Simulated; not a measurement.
## CrO2: parallel and opposed starts

Wanted: the moments of CrO2 and the energy of each order that was tried.

Method: PBEsol with U = 2.8 eV on Cr d; plane-wave spin-polarised DFT, collinear, default PAW files, self-consistent single point.

## (1) The starting structure

It takes space group Pnnm (No. 58, orthorhombic). Conventional cell: a = 4.448 Å, b = 4.529 Å, c = 2.986 Å, α = 90.00°, β = 90.00°, γ = 90.00°. Nearest to Cr lie 6 O at 1.92 to 1.95 Å. Nearest to O lie 3 Cr at 1.92 to 1.95 Å. Farther neighbours and most contacts between anions are not listed.

## (2) Order 1, typed as ferro ++

A self-consistent run from these starting moments shows which magnetic state they lead to.

All moments start parallel, the simplest order.

input.yaml

```yaml
crystal:
  lattice:
    - [4.4480510066, 0.0, 0.0]
    - [0.0, 4.5292350067, 0.0]
    - [0.0, 0.0, 2.985964]
  atoms:
    - { symbol: Cr, position: [0.5, 0.5, 0.5], spin: 3.0 }
    - { symbol: Cr, position: [0.0, 0.0, 0.0], spin: 3.0 }
    - { symbol: O, position: [0.792969, 0.189817, 0.5] }
    - { symbol: O, position: [0.207031, 0.810183, 0.5] }
    - { symbol: O, position: [0.707031, 0.689817, 0.0] }
    - { symbol: O, position: [0.292969, 0.310183, 0.0] }
magnetization:
  spin_polarized: true
kpoints:
  mp_grid: { grid: [6, 6, 8] }
hamiltonian:
  xc: pbesol
  hubbard:
    sites: [{ species: Cr, l: d, u_eff: 2.8 }]
    projectors: ortho-atomic
scf:
  occupations: { method: fermi_dirac, width: 0.02 }
checkpoint:
  write: ground.run
  compress: false
  write_wavefunctions: false
  write_every: 100000
```

Run with:

```console
$ dft run input.yaml --threads 4 --pin off --max-ram 8192MiB --backend cpu --events-out ev --progress --plain --runs-dir out
```

Numbers of over 12 decimals in the logs are rounded to 6 here.

Output:

```text
Engine: dft, aarch64-unknown-linux-gnu
Pseudopotentials: kind: paw
Pseudopotential: Cr, paw, valence charge 14, recommended cutoff 420 eV (normal), Cr.paw
Pseudopotential: O, paw, valence charge 6, recommended cutoff 420 eV (normal), O.paw
Functional definition: PBEsol
  exchange = pbesol_x
  correlation = pbesol_c
Crystal: 6 atoms, lattice volume = 60.156 Å³
Basis set: ecut = 420 eV, 1173 PW (Γ)
Bands: 35, of which v1, the nominal top of the filled ones, is band 26 counted from 1 (25 counted from 0)
Symmetry: 8 space group operations
Space group: Pnnm (ITA 58), of the structure as read, at distance tolerance 3.9e-5 Å
Magnetic group: BNS 58.393 (UNI 491), of the structure as read, at distance tolerance 3.9e-5 Å
k-points: 80 of 288
Non-local potential: Cr, projectors of the file, l = 0: 3, l = 1: 2, l = 2: 3, l = 3: 1
Non-local potential: O, projectors of the file, l = 0: 2, l = 1: 2, l = 2: 1
PAW form: soft (Blöchl's): semilocal exchange-correlation on the pseudo side does not see the compensation charge
PAW frozen core: Cr, regenerated for the run's functional, and the local potential with it (the file was generated under x = pbe(κ = 0.804, μ = 0.219515), c = pbe(β = 0.066725))
PAW frozen core: O, regenerated for the run's functional, and the local potential with it (the file was generated under x = pbe(κ = 0.804, μ = 0.219515), c = pbe(β = 0.066725))
PAW one-centre angular grid: Cr, 590 points (default); XC on 64 Gauss nodes
PAW one-centre angular grid: O, 110 points (default); XC on 64 Gauss nodes
Initial density: superposition of atomic densities (chi_scale 0.1, normalization cell, long waves kept (reshape's long-wave potential 0.00 eV rms))
Starting moments: Σ|m| = 6 μB on 2 of 6 sites
Initial wavefunctions: pseudopotential atomic-orbital guess
Functional: x = pbesol(κ = 0.804, μ = 0.123457), c = pbesol(β = 0.046)
SCF iter   1: F=—  HF=-8936.693472 eV  |F-HF|=—  |Δ(HF+E_count)|=         —  Δρ=8.00e-2 (↑8.00e-2 ↓5.29e-2)  dr2=3.48e0  dr2_m=1.67e0  M=4.000 μB ∫|m|=5.722 μB  β_m=0.30  ethr=3.10e-3  ⟨swp⟩=5.3  Hψ=18466  notcnv=0
preconditioner: auto → Kerker (q_TF=auto, 2.663 Å⁻¹)  [metal: Δε(μ)=0.019 eV  Ē_g=10.912 eV  σ=0.020 eV  W_gap=0.23  n_scr=18 (ndim 8)  ℏωp=28.7 eV  f_vac=0.000  D(μ)=1.93/eV (n_scr^D=10)]
spin=Collinear: Kerker preconditioning applied to the charge; magnetization (m = ρ↑ − ρ↓) channel mixes plain (no charge-response kernel on spin).
SCF iter   2: F=—  HF=-8937.386049 eV  |F-HF|=—  |Δ(HF+E_count)|=   6.93e-1  Δρ=4.52e-2 (↑4.52e-2 ↓3.65e-2)  dr2=4.68e-1  dr2_m=7.13e-1  M=4.000 μB ∫|m|=6.010 μB  β_m=0.30  ethr=3.10e-3  ⟨swp⟩=2.1  Hψ=8655  notcnv=0  defer=172
SCF iter   3: F=—  HF=-8937.887024 eV  |F-HF|=—  |Δ(HF+E_count)|=   5.01e-1  Δρ=3.17e-2 (↑3.17e-2 ↓2.62e-2)  dr2=1.90e-1  dr2_m=3.69e-1  M=4.000 μB ∫|m|=6.047 μB  β_m=0.30  ethr=9.00e-4  ⟨swp⟩=2.0  Hψ=6942  notcnv=0  defer=172
SCF iter   4: F=—  HF=-8938.137009 eV  |F-HF|=—  |Δ(HF+E_count)|=   2.50e-1  Δρ=1.94e-2 (↑1.78e-2 ↓1.94e-2)  dr2=1.77e-2  dr2_m=1.86e-1  M=4.000 μB ∫|m|=6.103 μB  β_m=1.00  ethr=3.65e-4  ⟨swp⟩=2.6  Hψ=11012  notcnv=0  defer=172
SCF iter   5: F=—  HF=-8938.332517 eV  |F-HF|=—  |Δ(HF+E_count)|=   1.96e-1  Δρ=2.72e-3 (↑2.49e-3 ↓2.72e-3)  dr2=4.75e-3  dr2_m=2.32e-3  M=4.000 μB ∫|m|=6.176 μB  β_m=1.00  ethr=3.40e-5  ⟨swp⟩=2.1  Hψ=11147  notcnv=0  defer=172
SCF iter   6: F=—  HF=-8938.384975 eV  |F-HF|=—  |Δ(HF+E_count)|=   5.25e-2  Δρ=2.14e-3 (↑2.14e-3 ↓1.67e-3)  dr2=8.52e-3  dr2_m=3.83e-4  M=4.000 μB ∫|m|=6.194 μB  β_m=1.00  ethr=9.14e-6  ⟨swp⟩=2.0  Hψ=11116  notcnv=0  defer=172
SCF iter   7: F=—  HF=-8938.411567 eV  |F-HF|=—  |Δ(HF+E_count)|=   2.66e-2  Δρ=2.38e-3 (↑2.38e-3 ↓6.38e-4)  dr2=2.45e-3  dr2_m=8.07e-4  M=4.000 μB ∫|m|=6.146 μB  β_m=0.30  ethr=9.14e-6  ⟨swp⟩=2.0  Hψ=9795  notcnv=0  defer=172
SCF iter   8: F=—  HF=-8938.428888 eV  |F-HF|=—  |Δ(HF+E_count)|=   1.73e-2  Δρ=1.17e-3 (↑1.00e-3 ↓1.17e-3)  dr2=2.94e-4  dr2_m=5.81e-4  M=4.000 μB ∫|m|=6.140 μB  β_m=0.30  ethr=4.71e-6  ⟨swp⟩=2.0  Hψ=9976  notcnv=0  defer=163
SCF iter   9: F=—  HF=-8938.438625 eV  |F-HF|=—  |Δ(HF+E_count)|=   9.74e-3  Δρ=1.70e-3 (↑1.70e-3 ↓9.19e-4)  dr2=3.18e-4  dr2_m=9.38e-4  M=4.000 μB ∫|m|=6.117 μB  β_m=0.30  ethr=5.65e-7  ⟨swp⟩=2.5  Hψ=9500  notcnv=0  defer=163
SCF iter  10: F=—  HF=-8938.444435 eV  |F-HF|=—  |Δ(HF+E_count)|=   5.81e-3  Δρ=1.47e-3 (↑1.47e-3 ↓1.05e-3)  dr2=9.18e-5  dr2_m=8.71e-4  M=4.000 μB ∫|m|=6.103 μB  β_m=0.30  ethr=5.65e-7  ⟨swp⟩=2.4  Hψ=8866  notcnv=0  defer=163
[...]
SCF iter  14: F=—  HF=-8938.451978 eV  |F-HF|=—  |Δ(HF+E_count)|=   7.80e-4  Δρ=9.45e-4 (↑9.45e-4 ↓7.69e-4)  dr2=1.68e-5  dr2_m=4.04e-4  M=4.000 μB ∫|m|=6.065 μB  β_m=0.30  ethr=1.87e-8  ⟨swp⟩=2.0  Hψ=9493  notcnv=0  defer=163
SCF iter  15: F=—  HF=-8938.452461 eV  |F-HF|=—  |Δ(HF+E_count)|=   4.83e-4  Δρ=7.84e-4 (↑7.84e-4 ↓6.99e-4)  dr2=3.87e-6  dr2_m=3.03e-4  M=4.000 μB ∫|m|=6.059 μB  β_m=0.30  ethr=1.87e-8  ⟨swp⟩=2.1  Hψ=8845  notcnv=0  defer=163
Mixer restart at iter 15: flushing history
spin-set hold released at iteration 15 (site moments' squared step at or under half its running peak, from the soft ceiling on): the magnetisation degrees of freedom join the quasi-Newton model from the next iteration; the mixer history was flushed
SCF iter  16: F=—  HF=-8938.452767 eV  |F-HF|=—  |Δ(HF+E_count)|=   3.06e-4  Δρ=7.10e-4 (↑7.10e-4 ↓5.92e-4)  dr2=7.49e-6  dr2_m=2.33e-4  M=4.000 μB ∫|m|=6.053 μB  β_m=0.48  ethr=7.45e-9  ⟨swp⟩=2.0  Hψ=9115  notcnv=0  defer=163
SCF iter  17: F=—  HF=-8938.453288 eV  |F-HF|=—  |Δ(HF+E_count)|=   5.21e-4  Δρ=3.04e-4 (↑1.80e-4 ↓3.04e-4)  dr2=1.36e-5  dr2_m=2.97e-5  M=4.000 μB ∫|m|=6.034 μB  β_m=0.65  ethr=7.45e-9  ⟨swp⟩=2.7  Hψ=10705  notcnv=0  defer=163
SCF iter  18: F=—  HF=-8938.453328 eV  |F-HF|=—  |Δ(HF+E_count)|=   3.90e-5  Δρ=2.38e-4 (↑2.38e-4 ↓2.76e-5)  dr2=2.91e-5  dr2_m=8.98e-6  M=4.000 μB ∫|m|=6.025 μB  β_m=0.65  ethr=7.45e-9  ⟨swp⟩=2.0  Hψ=9702  notcnv=0  defer=163
SCF iter  19: F=—  HF=-8938.453328 eV  |F-HF|=—  |Δ(HF+E_count)|=   7.57e-8  Δρ=3.26e-5 (↑3.26e-5 ↓2.73e-5)  dr2=1.82e-7  dr2_m=3.95e-7  M=4.000 μB ∫|m|=6.023 μB  β_m=0.83  ethr=7.45e-9  ⟨swp⟩=2.0  Hψ=9591  notcnv=0  defer=163
iter 20 did not close the SCF: its close was put off for a magnetic moment that had not settled (scf_convergence_deferred on its scf_iter line)
SCF iter  20: F=-8938.453328 eV  HF=-8938.453328 eV  |F-HF|=2.04e-8  |Δ(HF+E_count)|=   5.58e-7  Δρ=1.57e-5 (↑1.57e-5 ↓5.43e-6)  dr2=4.84e-8  dr2_m=5.75e-8  M=4.000 μB ∫|m|=6.022 μB  β_m=0.91  ethr=1.92e-10  ⟨swp⟩=3.0  Hψ=11828  notcnv=0
SCF iter  21: F=-8938.453328 eV  HF=-8938.453328 eV  |F-HF|=2.58e-8  |Δ(HF+E_count)|=   7.64e-8  Δρ=5.07e-6 (↑5.07e-6 ↓2.43e-6)  dr2=3.26e-8  dr2_m=1.90e-9  M=4.000 μB ∫|m|=6.022 μB  ethr=9.30e-11  ⟨swp⟩=1.0  Hψ=14886  notcnv=0
SCF 1 converged in 21 iterations: F = -8938.453328 eV  dr2 = 3.26e-8
  greatest PAW one-centre occupation: 1.000 electrons in one spin orbital (limit 2), on the Cr atom at site 1 (counted from 0), in its partial waves of l = 0
SCF converged after 21 iterations
Magnetization: 4.0000 μB (28.0000 up, 24.0000 down)
Absolute magnetization: 6.0218 μB (∫|ρ↑−ρ↓|, with the PAW one-centre terms)
Spin contamination: 0.4647 ħ² per cell (⟨S²⟩ above its minimum at these occupations)
Per-site moments (μB) at R_I (Å): [(2.009923, 0.790441), (2.009923, 0.790441), (-0.229196, 0.790441), (-0.229196, 0.790441), (-0.229196, 0.790441), (-0.229196, 0.790441)]
Free energy (F): -8938.453328 eV
Harris-Foulkes:  -8938.453328 eV  (|F-HF|=2.58e-8)
Internal energy: -8938.452274 eV  (E = F + TS)
E sigma→0 (E₀):  -8938.452801 eV
Entropy (-TS):   -0.001054 eV (-0.176 meV/atom)
Fermi energy:    9.384093 eV
--- Per-component energies (eV) ---
  E_band       = -549.910890
  E_kinetic    = 1367.459043
  E_local      = -4512.199048  (includes V_loc(G=0)·N_el)
  E_nonlocal   = 349.244858
  E_hartree    = 1789.565261
  E_xc         = -563.495503
  E_vxc        = -722.305236  (∫ρ·V_xc dr)
  E_hubbard    = 4.321162  (on-site DFT+U / exact-exchange correction)
  E_vhub       = -3.350840  (the Hubbard potential's part of the band-sum identity)
  E_paw        = -2937.281618  (= ΣΔE_a)
  E_vpaw       = -607.910000  (= ΣTr[D̂ρ^β])
  E_aug_tail   = 0.010666  (compensation charges beyond the density's cutoff)
  E_ewald      = -4436.538246
  E_core_change = 0.461151  (= ΣΔE_core)
  E_smearing   = -0.001054  (= −TS)
  E_closure    = -0.000000  (closes the sum)
  Σ components = -8938.453328   (vs F -8938.453328, Δ=0.00e0)
Occupation matrices written to <dir>
```

The job ended after 11 s (4 threads of Arm Neoverse V1, shared host; peak memory 0.59 GiB; 39 s of CPU time).

The column dr2 measures how far the density is from self-consistency, as an energy; F and HF (Harris–Foulkes) agree once it is small.

Site moment by atom:

```tsv
atom	site moment (μB)
Cr1	2.01
Cr2	2.01
O3	-0.23
O4	-0.23
O5	-0.23
O6	-0.23
```

The run ends ferromagnetic, with moments up to 2.01 μB.

## (3) Run 2 (antiferro q=(0,0,1/2) +−+−)

Wavevectors q are in fractions of the reciprocal vectors of the first cell as typed.

Opposed moments come next; the k mesh has the same density, so that energies compare.

To compare like with like, the orbital state of the lowest run so far is carried over.

The cell is doubled to 12 atoms to hold this order.

input.yaml

```yaml
crystal:
  lattice:
    - [4.4480510066, 0.0, 0.0]
    - [0.0, 4.5292350067, 0.0]
    - [0.0, 0.0, 5.971928]
  atoms:
    - { symbol: Cr, position: [0.5, 0.5, 0.25], spin: 3.0 }
    - { symbol: Cr, position: [0.5, 0.5, 0.75], spin: -3.0 }
    - { symbol: Cr, position: [0.0, 0.0, 0.0], spin: 3.0 }
    - { symbol: Cr, position: [0.0, 0.0, 0.5], spin: -3.0 }
    - { symbol: O, position: [0.792969, 0.189817, 0.25] }
    - { symbol: O, position: [0.792969, 0.189817, 0.75] }
    - { symbol: O, position: [0.207031, 0.810183, 0.25] }
    - { symbol: O, position: [0.207031, 0.810183, 0.75] }
    - { symbol: O, position: [0.707031, 0.689817, 0.0] }
    - { symbol: O, position: [0.707031, 0.689817, 0.5] }
    - { symbol: O, position: [0.292969, 0.310183, 0.0] }
    - { symbol: O, position: [0.292969, 0.310183, 0.5] }
magnetization:
  spin_polarized: true
kpoints:
  mp_grid: { grid: [6, 6, 4] }
hamiltonian:
  xc: pbesol
  hubbard:
    occupation_matrices:
      a0_more:
        matrix:
          - [0.81, 0.0, 0.0, -0.015, -0.2508]
          - [0.0, 0.6168, -0.2323, 0.0, 0.0]
          - [0.0, -0.2323, 0.6548, 0.0, 0.0]
          - [-0.015, 0.0, 0.0, 0.6904, -0.0141]
          - [-0.2508, 0.0, 0.0, -0.0141, 0.601]
      a0_less:
        matrix:
          - [0.1457, 0.0, 0.0, 0.005, 0.092]
          - [0.0, 0.2068, 0.0806, 0.0, 0.0]
          - [0.0, 0.0806, 0.1968, 0.0, 0.0]
          - [0.005, 0.0, 0.0, 0.1341, 0.0064]
          - [0.092, 0.0, 0.0, 0.0064, 0.2268]
      a1_more:
        matrix:
          - [0.81, 0.0, 0.0, -0.015, 0.2508]
          - [0.0, 0.6168, 0.2323, 0.0, 0.0]
          - [0.0, 0.2323, 0.6548, 0.0, 0.0]
          - [-0.015, 0.0, 0.0, 0.6904, 0.0141]
          - [0.2508, 0.0, 0.0, 0.0141, 0.601]
      a1_less:
        matrix:
          - [0.1457, 0.0, 0.0, 0.005, -0.092]
          - [0.0, 0.2068, -0.0806, 0.0, 0.0]
          - [0.0, -0.0806, 0.1968, 0.0, 0.0]
          - [0.005, 0.0, 0.0, 0.1341, -0.0064]
          - [-0.092, 0.0, 0.0, -0.0064, 0.2268]
    sites:
      - { site: 0, l: d, u_eff: 2.8, starting_ns: [{ spin: up, occupation_matrix: a0_more }, { spin: down, occupation_matrix: a0_less }] }
      - { site: 1, l: d, u_eff: 2.8, starting_ns: [{ spin: up, occupation_matrix: a0_less }, { spin: down, occupation_matrix: a0_more }] }
      - { site: 2, l: d, u_eff: 2.8, starting_ns: [{ spin: up, occupation_matrix: a1_more }, { spin: down, occupation_matrix: a1_less }] }
      - { site: 3, l: d, u_eff: 2.8, starting_ns: [{ spin: up, occupation_matrix: a1_less }, { spin: down, occupation_matrix: a1_more }] }
    projectors: ortho-atomic
scf:
  occupations: { method: fermi_dirac, width: 0.02 }
  lower_state_search: "off"
checkpoint:
  write: ground.run
  compress: false
  write_wavefunctions: false
  write_every: 100000
output:
  write_density: true
  write_potential: true
  elf: true
  volumetric_format: npy
```

Output:

```text
[...]
Crystal: 12 atoms, lattice volume = 120.312 Å³
Basis set: ecut = 420 eV, 2375 PW (Γ)
Bands: 70, of which v1, the nominal top of the filled ones, is band 52 counted from 1 (51 counted from 0)
Symmetry: 4 space group operations
[...]
k-points: 48 of 144 (time reversal used)
[...]
Starting moments: Σ|m| = 12 μB on 4 of 12 sites
Starting magnetic order: antiferromagnet; a translation exchanges its spin sublattices: spin-degenerate at every k-point
[...]
SCF iter   1: F=—  HF=-17874.818486 eV  |F-HF|=—  |Δ(HF+E_count)|=         —  Δρ=7.79e-2 (↑7.79e-2 ↓7.79e-2)  dr2=1.12e1  dr2_m=4.00e0  M=0.000 μB ∫|m|=9.919 μB  β_m=0.30  ethr=3.10e-3  ⟨swp⟩=5.0  Hψ=10085  notcnv=0  defer=120
[...]
SCF iter   6: F=—  HF=-17876.004907 eV  |F-HF|=—  |Δ(HF+E_count)|=   3.74e-2  Δρ=2.81e-3 (↑2.81e-3 ↓2.81e-3)  dr2=1.73e-2  dr2_m=5.29e-3  M=0.000 μB ∫|m|=10.663 μB  β_m=0.30  ethr=8.52e-6  ⟨swp⟩=2.9  Hψ=6142  notcnv=0  defer=520
[...]
spin-set hold released at iteration 6 (site moments contracting): the magnetisation degrees of freedom join the quasi-Newton model from the next iteration; the mixer history was flushed
SCF iter   7: F=—  HF=-17876.018297 eV  |F-HF|=—  |Δ(HF+E_count)|=   1.34e-2  Δρ=2.54e-3 (↑2.54e-3 ↓2.54e-3)  dr2=1.84e-3  dr2_m=6.31e-3  M=0.000 μB ∫|m|=10.602 μB  β_m=0.65  ethr=8.52e-6  ⟨swp⟩=2.9  Hψ=4817  notcnv=0  defer=520
[...]
SCF iter  15: F=-17876.055531 eV  HF=-17876.055531 eV  |F-HF|=1.35e-9  |Δ(HF+E_count)|=   1.45e-8  Δρ=1.16e-6 (↑1.16e-6 ↓1.16e-6)  dr2=9.18e-9  dr2_m=1.48e-10  M=0.000 μB ∫|m|=10.270 μB  ethr=9.62e-11  ⟨swp⟩=9.5  Hψ=10670  notcnv=0
SCF 1 converged in 15 iterations: F = -17876.055531 eV  dr2 = 9.18e-9
[...]
SCF converged after 15 iterations
Magnetization: 0.0000 μB (52.0000 up, 52.0000 down)
Absolute magnetization: 10.2827 μB (∫|ρ↑−ρ↓|, with the PAW one-centre terms)
[...]
Per-site moments (μB) at R_I (Å): [(1.854939, 0.790441), (-1.854939, 0.790441), (1.854939, 0.790441), (-1.854939, 0.790441), (-0.109953, 0.790441), (0.109953, 0.790441), (-0.109953, 0.790441), (0.109953, 0.790441), (-0.109953, 0.790441), (0.109953, 0.790441), (-0.109953, 0.790441), (0.109953, 0.790441)]
Free energy (F): -17876.055531 eV
[...]
Internal energy: -17876.054002 eV  (E = F + TS)
E sigma→0 (E₀):  -17876.054766 eV
Entropy (-TS):   -0.001529 eV (-0.127 meV/atom)
Fermi energy:    9.176267 eV
[...]
--- Specified on-site occupations, and those of the state reported ---
  electrons in the specified blocks: 17.1328 specified, 17.0567 found
  site 1 (l=d) ↓: largest change of an orbital's occupation 0.1360; electrons 3.3730 specified, 3.2518 found; spectral distance 0.1488
[...]
site 2 (l=d) ↑: largest change of an orbital's occupation 0.1360; electrons 3.3730 specified, 3.2518 found; spectral distance 0.1488
[...]
--- Band table (eV; the first three rows and the last of 96) ---
  k-point 0 ↑: bands = [... 48 lower, 8.6053, 8.8167, 8.8310, 8.8833, 9.0803, 9.9857, 11.1985, 11.6809, ... 14 higher]
  k-point 1 ↑: bands = [... 48 lower, 8.1406, 8.7714, 9.0023, 9.1770, 9.1968, 9.9554, 11.2521, 11.6863, ... 14 higher]
  k-point 2 ↑: bands = [... 48 lower, 8.1589, 8.2848, 9.0129, 9.3643, 9.3747, 9.9155, 11.3034, 11.6945, ... 14 higher]
  k-point 47 ↓: bands = [... 48 lower, 7.9785, 7.9785, 8.5261, 8.5261, 9.9852, 9.9852, 11.8501, 11.8501, ... 14 higher]
Occupation matrices written to <dir>
```

Elapsed: 22 s, on 4 threads; peak memory 0.87 GiB; 85 s of CPU time.

Site moment by atom:

```tsv
atom	site moment (μB)
Cr1	1.85
Cr2	-1.85
Cr3	1.85
Cr4	-1.85
O5	-0.11
O6	0.11
O7	-0.11
O8	0.11
O9	-0.11
O10	0.11
O11	-0.11
O12	0.11
```

The run ends antiferromagnetic, with moments up to 1.85 μB, 70.9 meV an atom above the first run in free energy.

## (4) Run 3 (antiferro +−)

The density is converged from the given moments; the state reached depends on that start.

The shells start from the occupation matrices of the lowest run so far, in the hope that the orders share one orbital state.

input.yaml

```yaml
crystal:
  lattice:
    - [4.4480510066, 0.0, 0.0]
    - [0.0, 4.5292350067, 0.0]
    - [0.0, 0.0, 2.985964]
  atoms:
    - { symbol: Cr, position: [0.5, 0.5, 0.5], spin: 3.0 }
    - { symbol: Cr, position: [0.0, 0.0, 0.0], spin: -3.0 }
    - { symbol: O, position: [0.792969, 0.189817, 0.5] }
    - { symbol: O, position: [0.207031, 0.810183, 0.5] }
    - { symbol: O, position: [0.707031, 0.689817, 0.0] }
    - { symbol: O, position: [0.292969, 0.310183, 0.0] }
magnetization:
  spin_polarized: true
kpoints:
  mp_grid: { grid: [6, 6, 8] }
hamiltonian:
  xc: pbesol
  hubbard:
    occupation_matrices:
      a0_more:
        matrix:
          - [0.81, 0.0, 0.0, -0.015, -0.2508]
          - [0.0, 0.6168, -0.2323, 0.0, 0.0]
          - [0.0, -0.2323, 0.6548, 0.0, 0.0]
          - [-0.015, 0.0, 0.0, 0.6904, -0.0141]
          - [-0.2508, 0.0, 0.0, -0.0141, 0.601]
      a0_less:
        matrix:
          - [0.1457, 0.0, 0.0, 0.005, 0.092]
          - [0.0, 0.2068, 0.0806, 0.0, 0.0]
          - [0.0, 0.0806, 0.1968, 0.0, 0.0]
          - [0.005, 0.0, 0.0, 0.1341, 0.0064]
          - [0.092, 0.0, 0.0, 0.0064, 0.2268]
      a1_more:
        matrix:
          - [0.81, 0.0, 0.0, -0.015, 0.2508]
          - [0.0, 0.6168, 0.2323, 0.0, 0.0]
          - [0.0, 0.2323, 0.6548, 0.0, 0.0]
          - [-0.015, 0.0, 0.0, 0.6904, 0.0141]
          - [0.2508, 0.0, 0.0, 0.0141, 0.601]
      a1_less:
        matrix:
          - [0.1457, 0.0, 0.0, 0.005, -0.092]
          - [0.0, 0.2068, -0.0806, 0.0, 0.0]
          - [0.0, -0.0806, 0.1968, 0.0, 0.0]
          - [0.005, 0.0, 0.0, 0.1341, -0.0064]
          - [-0.092, 0.0, 0.0, -0.0064, 0.2268]
    sites:
      - { site: 0, l: d, u_eff: 2.8, starting_ns: [{ spin: up, occupation_matrix: a0_more }, { spin: down, occupation_matrix: a0_less }] }
      - { site: 1, l: d, u_eff: 2.8, starting_ns: [{ spin: up, occupation_matrix: a1_less }, { spin: down, occupation_matrix: a1_more }] }
    projectors: ortho-atomic
scf:
  occupations: { method: fermi_dirac, width: 0.02 }
  lower_state_search: "off"
checkpoint:
  write: ground.run
  compress: false
  write_wavefunctions: false
  write_every: 100000
```

Output:

```text
[...]
Crystal: 6 atoms, lattice volume = 60.156 Å³
Basis set: ecut = 420 eV, 1173 PW (Γ)
Bands: 35, of which v1, the nominal top of the filled ones, is band 26 counted from 1 (25 counted from 0)
Symmetry: 4 space group operations
[...]
k-points: 100 of 288
[...]
Starting moments: Σ|m| = 6 μB on 2 of 6 sites
[...]
Free energy (F): -8937.891570 eV
[...]
Internal energy: -8937.888002 eV  (E = F + TS)
E sigma→0 (E₀):  -8937.889786 eV
Entropy (-TS):   -0.003568 eV (-0.595 meV/atom)
Fermi energy:    9.290312 eV
[...]
--- Specified on-site occupations, and those of the state reported ---
  electrons in the specified blocks: 8.5664 specified, 8.5251 found
[...]
Occupation matrices written to <dir>
[key lines of the parts left out:]
SCF converged after 18 iterations
Magnetization: -0.0000 μB (26.0000 up, 26.0000 down)
```

The job ended after 11 s (4 threads; peak memory 0.63 GiB; 42 s of CPU time).

Site moment by atom:

```tsv
atom	site moment (μB)
Cr1	1.79
Cr2	-1.79
O3	0.02
O4	0.02
O5	-0.02
O6	-0.02
```

The run ends antiferromagnetic, with moments up to 1.79 μB, 93.6 meV an atom above the first run in free energy.

(Continued in part 2 of 2.)

[Logs and program files are shortened in this print: banners, set-up blocks, solver, clock and traceback lines can be left out without a mark of their own.]

[Logs are printed without paths, hosts, clocks, repeated set-up lines and the standing remarks that a program may print on its own settings, such as how far it seeks lower states.]

[Hosts, paths, dates, database ids (printed as entryN), source tags and the programs' standing remarks are cut or masked in the printed files.]

[Where a cell is said to come from a database of computed structures, the database is the Materials Project.]
